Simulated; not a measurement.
# V_O-V_Sr (0) in a 54-atom cell of SrO (Fm-3m)

One charge state (0) of a complex in SrO (Fm-3m), run in a cell of 54 host atoms with 1 O and 1 Sr taken out.

Method: plane-wave PAW DFT, r2SCAN; relaxation and single points of a defect supercell.

**1. Starting point**

The cell holds 52 atoms: 26 Sr and 26 O. Its edges and angles: a = 10.947 Å, b = 10.947 Å, c = 10.947 Å, α = 60.0°, β = 60.0°, γ = 60.0°. It derives from SrO (space group Fm-3m). Nearest the centre at fractional (0.583, 0.583, 0.417): O33 at 2.88 Å, O45 at 2.88 Å, Sr30 at 2.88 Å, Sr42 at 2.88 Å, O35 at 2.88 Å, O47 at 2.88 Å, Sr44 at 2.88 Å, Sr32 at 2.88 Å.

Screening for the image-charge correction: ε∞ = 3.86, ε0 = 21.43, computed on the host (DFPT, PBEsol, on the r2SCAN cell), and a cell off the functional's own equilibrium shifts the ionic part.

The cell's shortest repeat is 10.9 Å.

Spin is on, and the cell's moment is fixed at 2 μB.

**2. Geometry, r2SCAN**

Each atom starts 0.05 Å or so off its site in a random direction: a symmetric start keeps its symmetry, and would miss off-centre moves and Jahn–Teller distortions. Forces are taken at one point at (¼, ¼, ¼). The moment is locked at 2 μB to get this spin state; other moments, where tried, are runs of their own.

Contents of q0_M2.relax/input.yaml:

```yaml
crystal:
  lattice:
    - [0.0, 7.74040792, 7.74040792]
    - [7.74040792, 0.0, 7.74040792]
    - [7.74040792, 7.74040792, 0.0]
  atoms:
    - { symbol: Sr, position: [0.16666667, 0.16666667, 0.16666667] }
    - { symbol: O, position: [0.0, 0.0, 0.0] }
    - { symbol: Sr, position: [0.16666667, 0.16666667, 0.5] }
    - { symbol: O, position: [0.0, 0.0, 0.33333333] }
    - { symbol: Sr, position: [0.16666667, 0.16666667, 0.83333333] }
    - { symbol: O, position: [0.0, 0.0, 0.66666667] }
    - { symbol: Sr, position: [0.16666667, 0.5, 0.16666667] }
    - { symbol: O, position: [0.0, 0.33333333, 0.0] }
    - { symbol: Sr, position: [0.16666667, 0.5, 0.5] }
    - { symbol: O, position: [0.0, 0.33333333, 0.33333333] }
    - { symbol: Sr, position: [0.16666667, 0.5, 0.83333333] }
    - { symbol: O, position: [0.0, 0.33333333, 0.66666667] }
    - { symbol: Sr, position: [0.16666667, 0.83333333, 0.16666667] }
    - { symbol: O, position: [0.0, 0.66666667, 0.0] }
    - { symbol: Sr, position: [0.16666667, 0.83333333, 0.5] }
    - { symbol: O, position: [0.0, 0.66666667, 0.33333333] }
    - { symbol: Sr, position: [0.16666667, 0.83333333, 0.83333333] }
    - { symbol: O, position: [0.0, 0.66666667, 0.66666667] }
    - { symbol: Sr, position: [0.5, 0.16666667, 0.16666667] }
    - { symbol: O, position: [0.33333333, 0.0, 0.0] }
    - { symbol: Sr, position: [0.5, 0.16666667, 0.5] }
    - { symbol: O, position: [0.33333333, 0.0, 0.33333333] }
    - { symbol: Sr, position: [0.5, 0.16666667, 0.83333333] }
    - { symbol: O, position: [0.33333333, 0.0, 0.66666667] }
    - { symbol: Sr, position: [0.5, 0.5, 0.16666667] }
    - { symbol: O, position: [0.33333333, 0.33333333, 0.0] }
    - { symbol: O, position: [0.33333333, 0.33333333, 0.33333333] }
    - { symbol: Sr, position: [0.5, 0.5, 0.83333333] }
    - { symbol: O, position: [0.33333333, 0.33333333, 0.66666667] }
    - { symbol: Sr, position: [0.5, 0.83333333, 0.16666667] }
    - { symbol: O, position: [0.33333333, 0.66666667, 0.0] }
    - { symbol: Sr, position: [0.5, 0.83333333, 0.5] }
    - { symbol: O, position: [0.33333333, 0.66666667, 0.33333333] }
    - { symbol: Sr, position: [0.5, 0.83333333, 0.83333333] }
    - { symbol: O, position: [0.33333333, 0.66666667, 0.66666667] }
    - { symbol: Sr, position: [0.83333333, 0.16666667, 0.16666667] }
    - { symbol: O, position: [0.66666667, 0.0, 0.0] }
    - { symbol: Sr, position: [0.83333333, 0.16666667, 0.5] }
    - { symbol: O, position: [0.66666667, 0.0, 0.33333333] }
    - { symbol: Sr, position: [0.83333333, 0.16666667, 0.83333333] }
    - { symbol: O, position: [0.66666667, 0.0, 0.66666667] }
    - { symbol: Sr, position: [0.83333333, 0.5, 0.16666667] }
    - { symbol: O, position: [0.66666667, 0.33333333, 0.0] }
    - { symbol: Sr, position: [0.83333333, 0.5, 0.5] }
    - { symbol: O, position: [0.66666667, 0.33333333, 0.33333333] }
    - { symbol: Sr, position: [0.83333333, 0.5, 0.83333333] }
    - { symbol: O, position: [0.66666667, 0.33333333, 0.66666667] }
    - { symbol: Sr, position: [0.83333333, 0.83333333, 0.16666667] }
    - { symbol: O, position: [0.66666667, 0.66666667, 0.0] }
    - { symbol: Sr, position: [0.83333333, 0.83333333, 0.5] }
    - { symbol: Sr, position: [0.83333333, 0.83333333, 0.83333333] }
    - { symbol: O, position: [0.66666667, 0.66666667, 0.66666667] }
  host:
    repeats: [3, 3, 3]
    atoms:
      - { symbol: Sr, position: [0.5, 0.5, 0.5] }
      - { symbol: O, position: [0.0, 0.0, 0.0] }
basis:
  ecutwfc: 500
  xc_grid: 2
hamiltonian:
  xc: r2scan
  pseudopotentials: { kind: paw, paw: { folder: soft_1 } }
kpoints:
  mp_grid: { grid: [1, 1, 1], shift: [0.25, 0.25, 0.25] }
magnetization:
  spin_polarized: true
  initial_magnetization: 2
  spin_locking: { lock_magnetization: hard }
scf:
  occupations: { method: fixed }
  max_iter: 80
output:
  forces: true
  charged_corrections:
    epsilon: 3.86
    static_epsilon: 21.43
    defect_position: [0.583333, 0.583333, 0.416667]
relax:
  f_tol: 0.02
  max_steps: 80
  random_displacement: { amplitude: 0.05, seed: 6487 }
checkpoint:
  write: "../q0_M2.relax.run"
  compress: false
  write_wavefunctions: true
  write_every: 100000
```

Launch:

```console
> dft run input.yaml --threads 4 --pin off --max-ram 15073MiB --backend cpu --events-out ev --progress --plain --runs-dir out
```

Numbers of over 12 decimals in the logs are rounded to 6 here.

Log:

```text
[... repeated set-up lines and file paths are left out, and long positions are rounded to six places ...]
Warning: This run holds its total moment fixed (magnetization.spin_locking.lock_magnetization: hard) and mixes its density by anderson or broyden (scf.mixing.algorithm, typed or taken by auto). [...]
Engine: dft, aarch64-unknown-linux-gnu
Pseudopotentials: kind: paw
Pseudopotential: Sr, paw, valence charge 10, recommended cutoff 500 eV (meta_gga), soft_1/Sr.paw
Pseudopotential: O, paw, valence charge 6, recommended cutoff 500 eV (meta_gga), soft_1/O.paw
Functional definition: r2SCAN
  parameter k0 = 0.174
  parameter k1 = 0.065
  parameter a1 = 4.9479
  exchange = r2scan_x(k0 = k0, k1 = k1, a1 = a1)
  correlation = r2scan_c
Crystal: 52 atoms, lattice volume = 927.516 Å³
Basis set: ecut = 500 eV, 23505 PW (Γ), exchange–correlation on 160×160×160 points (8 copies of the dense FFT grid, shifted against one another)
Bands: 261, of which v1, the nominal top of the filled ones, is band 208 counted from 1 (207 counted from 0)
Symmetry: 1 space group operations
k-points: 1
Non-local potential: Sr, projectors of the file, l = 0: 3, l = 1: 2, l = 2: 2
Non-local potential: O, projectors of the file, l = 0: 2, l = 1: 2, l = 2: 1
PAW form: soft (Blöchl's): semilocal exchange-correlation on the pseudo side does not see the compensation charge
PAW frozen core: Sr, regenerated for the run's functional (the file was generated under x = pbe(κ = 0.804, μ = 0.219515), c = pbe(β = 0.066725))
PAW frozen core: O, regenerated for the run's functional (the file was generated under x = pbe(κ = 0.804, μ = 0.219515), c = pbe(β = 0.066725))
PAW one-centre angular grid: Sr, 302 points (default); XC on 160 Gauss nodes
PAW one-centre angular grid: O, 302 points (default); XC on 160 Gauss nodes
Initial density: superposition of atomic densities (chi_scale 0.1, normalization cell, long waves kept (reshape's long-wave potential 0.28 eV rms))
Starting moments: Σ|m| = 2 μB on 52 of 52 sites
Initial wavefunctions: pseudopotential atomic-orbital guess
Functional: x = r2scan, c = r2scan; τ floored in thin density (d = 2e-4 eV/Å³)
SCF iter   1: F=—  HF=-107299.051086 eV  |F-HF|=—  |Δ(HF+E_count)|=         —  Δρ=4.14e-2 (↑3.77e-2 ↓4.14e-2)  dr2=5.10e1  dr2_τ=5.18e-1  dr2_m=4.03e-1  M=2.000 μB ∫|m|=2.147 μB  β_m=1.20  ethr=3.10e-3  ⟨swp⟩=14.0  Hψ=3610  notcnv=0  defer=100
preconditioner: auto → Resta (q_TF=auto, 2.387 Å⁻¹)  ε∞=3.1  [insulator: Δε(μ)=0.159 eV  Ē_g=15.887 eV  n_scr=180 (ndim 8)  ℏωp=23.3 eV  f_vac=0.002  ε∞_Penn≈3.1]
spin=Collinear: Resta preconditioning applied to the charge; magnetization (m = ρ↑ − ρ↓) channel mixes plain (no charge-response kernel on spin).
SCF iter   2: F=—  HF=-107295.169949 eV  |F-HF|=—  |Δ(HF+E_count)|=    3.88e0  Δρ=1.64e-2 (↑1.59e-2 ↓1.64e-2)  dr2=1.06e1  dr2_τ=2.02e-1  dr2_m=4.11e-2  M=2.000 μB ∫|m|=2.400 μB  β_m=1.20  ethr=3.10e-3  ⟨swp⟩=4.5  Hψ=935  notcnv=0  defer=101  κ⁻¹=1.0e0(r=1)
SCF iter   3: F=—  HF=-107295.450093 eV  |F-HF|=—  |Δ(HF+E_count)|=   2.80e-1  Δρ=1.44e-2 (↑1.03e-2 ↓1.44e-2)  dr2=6.37e0  dr2_τ=7.67e-2  dr2_m=2.17e-1  M=2.000 μB ∫|m|=2.347 μB  β_m=1.20  ethr=2.55e-3  ⟨swp⟩=2.5  Hψ=517  notcnv=0  defer=99  κ⁻¹=7.3e-2(r=2)
SCF iter   4: F=—  HF=-107296.152995 eV  |F-HF|=—  |Δ(HF+E_count)|=   7.03e-1  Δρ=2.00e-2 (↑8.00e-3 ↓2.00e-2)  dr2=7.35e0  dr2_τ=1.10e-1  dr2_m=7.76e-1  M=2.000 μB ∫|m|=2.329 μB  β_m=1.20  ethr=1.53e-3  ⟨swp⟩=3.0  Hψ=818  notcnv=0  defer=102  κ⁻¹=7.1e-2(r=3)
SCF iter   5: F=—  HF=-107296.288800 eV  |F-HF|=—  |Δ(HF+E_count)|=   1.36e-1  Δρ=1.16e-2 (↑6.78e-3 ↓1.16e-2)  dr2=2.98e0  dr2_τ=4.82e-2  dr2_m=2.50e-1  M=2.000 μB ∫|m|=2.247 μB  β_m=1.20  ethr=1.53e-3  ⟨swp⟩=2.0  Hψ=511  notcnv=0  defer=102  κ⁻¹=3.7e-2(r=4)
SCF iter   6: F=—  HF=-107296.760737 eV  |F-HF|=—  |Δ(HF+E_count)|=   4.72e-1  Δρ=1.33e-2 (↑3.12e-3 ↓1.33e-2)  dr2=2.69e0  dr2_τ=4.24e-2  dr2_m=3.52e-1  M=2.000 μB ∫|m|=2.245 μB  β_m=1.20  ethr=7.16e-4  ⟨swp⟩=5.0  Hψ=810  notcnv=0  defer=102  κ⁻¹=7.4e-3(r=5)
SCF iter   7: F=—  HF=-107296.803255 eV  |F-HF|=—  |Δ(HF+E_count)|=   4.25e-2  Δρ=1.77e-2 (↑2.33e-3 ↓1.77e-2)  dr2=4.48e0  dr2_τ=6.96e-2  dr2_m=6.47e-1  M=2.000 μB ∫|m|=2.301 μB  β_m=1.20  ethr=6.47e-4  ⟨swp⟩=2.0  Hψ=726  notcnv=0  defer=101  κ⁻¹=6.1e-3(r=6)
SCF iter   8: F=—  HF=-107296.730991 eV  |F-HF|=—  |Δ(HF+E_count)|=   7.23e-2  Δρ=1.17e-2 (↑1.47e-3 ↓1.17e-2)  dr2=2.01e0  dr2_τ=2.94e-2  dr2_m=2.81e-1  M=2.000 μB ∫|m|=2.242 μB  β_m=1.20  ethr=6.47e-4  ⟨swp⟩=2.0  Hψ=444  notcnv=0  defer=102  κ⁻¹=1.7e-3(r=7)
SCF iter   9: F=—  HF=-107296.754427 eV  |F-HF|=—  |Δ(HF+E_count)|=   2.34e-2  Δρ=6.92e-3 (↑1.25e-3 ↓6.92e-3)  dr2=6.86e-1  dr2_τ=1.06e-2  dr2_m=9.95e-2  M=2.000 μB ∫|m|=2.240 μB  β_m=1.20  ethr=4.83e-4  ⟨swp⟩=2.5  Hψ=561  notcnv=0  defer=101  κ⁻¹=1.3e-3(r=8)
SCF iter  10: F=—  HF=-107296.747843 eV  |F-HF|=—  |Δ(HF+E_count)|=   6.58e-3  Δρ=4.43e-3 (↑1.03e-3 ↓4.43e-3)  dr2=2.92e-1  dr2_τ=4.49e-3  dr2_m=3.83e-2  M=2.000 μB ∫|m|=2.225 μB  β_m=1.20  ethr=1.65e-4  ⟨swp⟩=2.5  Hψ=435  notcnv=0  defer=102  κ⁻¹=4.4e-4(r=8)
SCF iter  11: F=—  HF=-107296.750629 eV  |F-HF|=—  |Δ(HF+E_count)|=   2.79e-3  Δρ=3.61e-3 (↑5.77e-4 ↓3.61e-3)  dr2=1.96e-1  dr2_τ=2.81e-3  dr2_m=2.59e-2  M=2.000 μB ∫|m|=2.212 μB  β_m=1.20  ethr=7.02e-5  ⟨swp⟩=4.5  Hψ=448  notcnv=0  defer=102  κ⁻¹=2.0e-4(r=8)
SCF iter  12: F=—  HF=-107296.752496 eV  |F-HF|=—  |Δ(HF+E_count)|=   1.87e-3  Δρ=3.43e-3 (↑2.58e-4 ↓3.43e-3)  dr2=1.72e-1  dr2_τ=2.38e-3  dr2_m=2.47e-2  M=2.000 μB ∫|m|=2.220 μB  β_m=1.20  ethr=4.71e-5  ⟨swp⟩=3.5  Hψ=466  notcnv=0  defer=102  κ⁻¹=1.0e-4(r=8)
SCF iter  13: F=—  HF=-107296.748461 eV  |F-HF|=—  |Δ(HF+E_count)|=   4.03e-3  Δρ=1.86e-3 (↑1.81e-4 ↓1.86e-3)  dr2=5.09e-2  dr2_τ=6.65e-4  dr2_m=7.36e-3  M=2.000 μB ∫|m|=2.206 μB  β_m=1.20  ethr=4.12e-5  ⟨swp⟩=1.5  Hψ=431  notcnv=0  defer=102  κ⁻¹=4.4e-5(r=8)
SCF iter  14: F=—  HF=-107296.747708 eV  |F-HF|=—  |Δ(HF+E_count)|=   7.54e-4  Δρ=8.44e-4 (↑1.81e-4 ↓8.44e-4)  dr2=1.08e-2  dr2_τ=1.33e-4  dr2_m=1.45e-3  M=2.000 μB ∫|m|=2.202 μB  β_m=1.20  ethr=1.22e-5  ⟨swp⟩=3.0  Hψ=438  notcnv=0  defer=102  κ⁻¹=1.6e-5(r=8)
SCF iter  15: F=—  HF=-107296.747885 eV  |F-HF|=—  |Δ(HF+E_count)|=   1.77e-4  Δρ=5.25e-4 (↑1.35e-4 ↓5.25e-4)  dr2=3.88e-3  dr2_τ=4.69e-5  dr2_m=5.26e-4  M=2.000 μB ∫|m|=2.202 μB  β_m=1.20  ethr=2.59e-6  ⟨swp⟩=2.0  Hψ=433  notcnv=0  defer=102  κ⁻¹=4.0e-5(r=8)
[...]
SCF iter   6: F=—  HF=-107298.235610 eV  |F-HF|=—  |Δ(HF+E_count)|=   2.29e-5  Δρ=3.63e-5 (↑2.17e-5 ↓3.63e-5)  dr2=2.23e-5  dr2_τ=5.23e-7  dr2_m=2.55e-6  M=2.000 μB ∫|m|=2.201 μB  β_m=1.20  ethr=1.01e-7  ⟨swp⟩=1.5  Hψ=596  notcnv=0  defer=93  κ⁻¹=5.7e-4(r=5)
SCF iter   7: F=—  HF=-107298.237335 eV  |F-HF|=—  |Δ(HF+E_count)|=   1.72e-3  Δρ=3.04e-5 (↑1.20e-5 ↓3.04e-5)  dr2=1.44e-5  dr2_τ=2.55e-7  dr2_m=1.48e-6  M=2.000 μB ∫|m|=2.201 μB  β_m=1.20  ethr=5.37e-9  ⟨swp⟩=2.0  Hψ=761  notcnv=0  defer=93  κ⁻¹=1.9e-4(r=6)
SCF iter   8: F=—  HF=-107298.237335 eV  |F-HF|=—  |Δ(HF+E_count)|=   6.71e-9  Δρ=2.29e-5 (↑1.05e-5 ↓2.29e-5)  dr2=9.08e-6  dr2_τ=1.43e-7  dr2_m=7.72e-7  M=2.000 μB ∫|m|=2.201 μB  β_m=1.20  ethr=3.47e-9  ⟨swp⟩=1.5  Hψ=581  notcnv=0  defer=93  κ⁻¹=4.4e-5(r=7)
SCF iter   9: F=—  HF=-107298.237336 eV  |F-HF|=—  |Δ(HF+E_count)|=   1.97e-7  Δρ=9.59e-6 (↑4.55e-6 ↓9.59e-6)  dr2=1.48e-6  dr2_τ=3.21e-8  dr2_m=1.75e-7  M=2.000 μB ∫|m|=2.201 μB  β_m=1.20  ethr=2.18e-9  ⟨swp⟩=2.0  Hψ=542  notcnv=0  defer=93  κ⁻¹=2.1e-5(r=8)
SCF iter  10: F=—  HF=-107298.237336 eV  |F-HF|=—  |Δ(HF+E_count)|=   1.28e-7  Δρ=2.90e-6 (↑2.12e-6 ↓2.90e-6)  dr2=1.67e-7  dr2_τ=3.13e-9  dr2_m=7.77e-9  M=2.000 μB ∫|m|=2.201 μB  β_m=1.20  ethr=3.56e-10  ⟨swp⟩=2.0  Hψ=678  notcnv=0  defer=93  κ⁻¹=4.0e-5(r=8)
SCF iter  11: F=—  HF=-107298.237336 eV  |F-HF|=—  |Δ(HF+E_count)|=   2.62e-8  Δρ=2.78e-6 (↑1.47e-6 ↓2.78e-6)  dr2=1.28e-7  dr2_τ=2.12e-9  dr2_m=1.04e-8  M=2.000 μB ∫|m|=2.201 μB  β_m=1.20  ethr=2.40e-11  ⟨swp⟩=4.0  Hψ=1513  notcnv=0  κ⁻¹=2.0e-5(r=8)
SCF iter  12: F=—  HF=-107298.237336 eV  |F-HF|=—  |Δ(HF+E_count)|=   9.88e-9  Δρ=1.32e-6 (↑8.74e-7 ↓1.32e-6)  dr2=3.03e-8  dr2_τ=5.20e-10  dr2_m=1.93e-9  M=2.000 μB ∫|m|=2.201 μB  β_m=1.20  ethr=2.40e-11  ⟨swp⟩=3.5  Hψ=1245  notcnv=0  κ⁻¹=4.9e-6(r=8)
SCF iter  13: F=—  HF=-107298.237336 eV  |F-HF|=—  |Δ(HF+E_count)|=   5.20e-9  Δρ=1.24e-6 (↑5.26e-7 ↓1.24e-6)  dr2=2.13e-8  dr2_τ=4.69e-10  dr2_m=2.71e-9  M=2.000 μB ∫|m|=2.201 μB  β_m=1.20  ethr=7.28e-12  ⟨swp⟩=3.0  Hψ=1100  notcnv=0  κ⁻¹=1.7e-5(r=8)
SCF iter  14: F=-107298.237336 eV  HF=-107298.237336 eV  |F-HF|=1.66e-9  |Δ(HF+E_count)|=   2.59e-9  Δρ=4.67e-7 (↑1.84e-7 ↓4.67e-7)  dr2=3.87e-9  dr2_τ=6.82e-11  dr2_m=3.92e-10  M=2.000 μB ∫|m|=2.201 μB  ethr=5.11e-12  ⟨swp⟩=3.0  Hψ=1142  notcnv=0
SCF 5 converged in 14 iterations: F = -107298.237336 eV  dr2 = 3.87e-9
relax step   5: F+E_penalty+E_count = -107298.23733577 eV  Δ(F+E_penalty+E_count) = -1.398e-3 eV  max|allowed force component| = 1.183e-2 eV/Å  Δτ_max = 0.0094 Å  (14 SCF iters, accepted)
NSCF: frozen V_eff on 1 k-points
the band table was solved once a step of the walk had ended and its energy, with any forces and stress, was formed, with the checks that follow a solve (2808 applications of the Hamiltonian). They found nothing against the state; [...]
iter 1 solved again at ethr=1.00e-12 eV; its pass at ethr=3.10e-3 eV (dr2=4.04e-9 eV) is discarded
SCF iter   1: F=—  HF=-107298.237336 eV  |F-HF|=—  |Δ(HF+E_count)|=         —  Δρ=4.65e-7 (↑1.84e-7 ↓4.65e-7)  dr2=3.88e-9  dr2_τ=6.74e-11  dr2_m=3.87e-10  M=2.000 μB ∫|m|=2.201 μB  β_m=1.20  ethr=1.00e-12  ⟨swp⟩=2.0  Hψ=1872  notcnv=0
SCF iter   2: F=-107298.237336 eV  HF=-107298.237336 eV  |F-HF|=4.37e-10  |Δ(HF+E_count)|=  2.91e-11  Δρ=2.07e-7 (↑1.50e-7 ↓2.07e-7)  dr2=7.85e-10  dr2_τ=3.12e-11  dr2_m=1.19e-10  M=2.000 μB ∫|m|=2.201 μB  ethr=1.00e-12  ⟨swp⟩=2.5  Hψ=922  notcnv=0
SCF 6 converged in 2 iterations: F = -107298.237336 eV  dr2 = 7.85e-10
NSCF: frozen V_eff on 1 k-points
the band table was solved once a step of the walk had ended and its energy, with any forces and stress, was formed, with the checks that follow a solve (1867 applications of the Hamiltonian). They found nothing against the state; [...]
SCF converged after 2 iterations
Stability not checked: this state was not tested for a lower state beside it, because the mixer in use, unlike msr1, does not test its closes by its own steps (another_mixer; see scf.mixing.algorithm and scf.lower_state_search)
Magnetization: 2.0000 μB (209.0000 up, 207.0000 down)
Absolute magnetization: 2.1988 μB (∫|ρ↑−ρ↓|, with the PAW one-centre terms)
Spin contamination: 0.0073 ħ² per cell (⟨S²⟩ above its minimum at these occupations)
Per-site moments (μB) at R_I (Å): [(0.00010125, 1.062516), (0.141394, 1.023094), (0.000103375, 1.062731), [... 49 left out ...]
Free energy (F): -107298.237336 eV
Harris-Foulkes:  -107298.237336 eV  (|F-HF|=4.37e-10)
Internal energy: -107298.237336 eV  (E = F + TS)
E sigma→0 (E₀):  -107298.237336 eV
Fermi energy:    8.158296 (↑ 9.193067, ↓ 7.029823) eV
--- Per-component energies (eV) ---
  E_band       = -2055.252829
  E_kinetic    = 10541.714896
  E_local      = -24918.630311  (includes V_loc(G=0)·N_el)
  E_nonlocal   = 7391.805724
  E_hartree    = 6986.816610
  E_xc         = -6186.366565
  E_vxc        = -7167.004679  (∫ρ·V_xc dr)
  E_paw        = -74783.329438  (= ΣΔE_a)
  E_vpaw       = -2288.716748  (= ΣTr[D̂ρ^β])
  E_aug_tail   = 0.007018  (compensation charges beyond the density's cutoff)
  E_vtau       = 411.937898  (kinetic-family band-sum trace: ∫τ·v_τ [+ j·A + Jᵃ·Aᵃ] dr)
  E_ewald      = -26325.627860
  E_core_change = -4.627410  (= ΣΔE_core)
  E_smearing   = -0.000000  (= −TS)
  E_closure    = 0.000000  (closes the sum)
  Σ components = -107298.237336   (vs F -107298.237336, Δ=0.00e0)
--- Forces (eV/Å), atoms counted from 1 ---
  atom   1  Sr     0.00230599    -0.00350005     0.00119767
  atom   2  O     -0.00353591    -0.00089303    -0.00016702
  [... 22 atoms left out ...]
  atom  25  Sr    -0.00386238     0.00029167    -0.00509850
  [... 3 atoms left out ...]
  atom  29  O     -0.00055313     0.00098710     0.00759225
  atom  30  Sr     0.00127286    -0.00353472     0.00269582
  [... 1 atom left out ...]
  atom  32  Sr     0.00682436     0.00195871    -0.00081933
  atom  33  O      0.00207647    -0.00245939    -0.00143842
  [... 1 atom left out ...]
  atom  35  O     -0.00065557    -0.00012227    -0.00222935
  [... 6 atoms left out ...]
  atom  42  Sr    -0.00528366    -0.00325195     0.00044167
  [... 1 atom left out ...]
  atom  44  Sr     0.00028020     0.00174224     0.00440457
  atom  45  O      0.00008698     0.00203830    -0.00140867
  [... 1 atom left out ...]
  atom  47  O      0.00146638     0.00005789    -0.00367093
  [... 5 atoms left out ...]
  max |Σ_I F_I| component: 6.93e-3 eV/Å
--- Band table (eV) ---
  k-point 0 ↑: bands = ["-26.4631", "-26.4311", "-26.4284", "-26.4256", [... 253 left out ...] "15.0165", "15.0826", "15.1181", "15.1663"]
  k-point 0 ↓: bands = ["-26.4360", "-26.4069", "-26.4038", "-26.3950", [... 253 left out ...] "15.0285", "15.0931", "15.1333", "15.1796"]
--- Relaxed structure (5 steps of the walk, 5 accepted, 0 SCFs on fresh bases) ---
  F+E_penalty+E_count = -107298.23733577 eV   max|allowed force component| = 1.183e-2 eV/Å
  atoms:
    - { symbol: Sr, position: [0.166285, 0.166770, 0.166640] }
    - { symbol: O, position: [-0.003505, -0.002818, 0.003304] }
    [... 22 atoms left out ...]
    - { symbol: Sr, position: [0.499746, 0.500441, 0.171834] }
    [... 3 atoms left out ...]
    - { symbol: O, position: [0.318872, 0.319607, 0.680983] }
    - { symbol: Sr, position: [0.491342, 0.838106, 0.162283] }
    [... 1 atom left out ...]
    - { symbol: Sr, position: [0.491493, 0.838302, 0.508505] }
    - { symbol: O, position: [0.319517, 0.682423, 0.318139] }
    [... 1 atom left out ...]
    - { symbol: O, position: [0.319450, 0.682467, 0.680428] }
    [... 6 atoms left out ...]
    - { symbol: Sr, position: [0.837534, 0.491947, 0.162331] }
    [... 1 atom left out ...]
    - { symbol: Sr, position: [0.837612, 0.492021, 0.508632] }
    - { symbol: O, position: [0.681760, 0.320125, 0.318130] }
    [... 1 atom left out ...]
    - { symbol: O, position: [0.681888, 0.320109, 0.680303] }
    [... 5 atoms left out ...]
```

The job ended after 5.9 min (4 threads of Arm Neoverse V2, shared host; peak memory 3.7 GiB; 23 min of CPU time).

Step by step:

| step | energy less that of the first step (eV) | largest force component (eV/Å) |
| --- | --- | --- |
| 1 | 0.0000 | 1.4503 |
| 2 | -1.2036 | 0.6170 |
| 3 | -1.4810 | 0.1417 |
| 4 | -1.4861 | 0.0565 |
| 5 | -1.4875 | 0.0118 |

The atoms that moved most (Å, from the sites as typed, ahead of the random displacement, the mean shift of all atoms taken out):

| atom | dx | dy | dz | length |
| --- | --- | --- | --- | --- |
| O35 | 0.225 | 0.000 | 0.021 | 0.226 |
| O47 | -0.001 | 0.224 | 0.021 | 0.225 |
| O45 | -0.224 | 0.000 | 0.020 | 0.225 |
| O33 | 0.000 | -0.224 | 0.021 | 0.225 |
| O29 | 0.000 | 0.000 | -0.212 | 0.212 |
| Sr44 | 0.001 | 0.101 | -0.023 | 0.103 |
| Sr30 | -0.001 | -0.100 | -0.024 | 0.103 |
| Sr42 | -0.100 | 0.000 | -0.024 | 0.103 |

The largest force component ends at 0.0118 eV/Å, within the tolerance of 0.02 eV/Å. The energy fell by 1.49 eV, counted from the randomly displaced start.

Neighbours of the ideal centre at the end:

| atom | distance (Å) |
| --- | --- |
| Sr42 | 2.958 |
| Sr44 | 2.962 |
| Sr30 | 2.962 |
| Sr32 | 2.967 |
| O45 | 3.077 |
| O47 | 3.080 |
| O33 | 3.081 |
| O35 | 3.085 |

(Part 1 of 2 ends here.)

[Logs are printed without paths, hosts, clocks, repeated set-up lines and the standing remarks that a program may print on its own settings, such as how far it seeks lower states.]

[Hosts, paths, dates, database ids (printed as entryN), source tags and the programs' standing remarks are cut or masked in the printed files.]

[A defect's name tells the site on which it was built; relaxed atoms can leave that site.]

[For some hosts the program warned that the k-mesh of the response run may be too coarse for force constants and the static dielectric constant; such warnings are not shown here.]
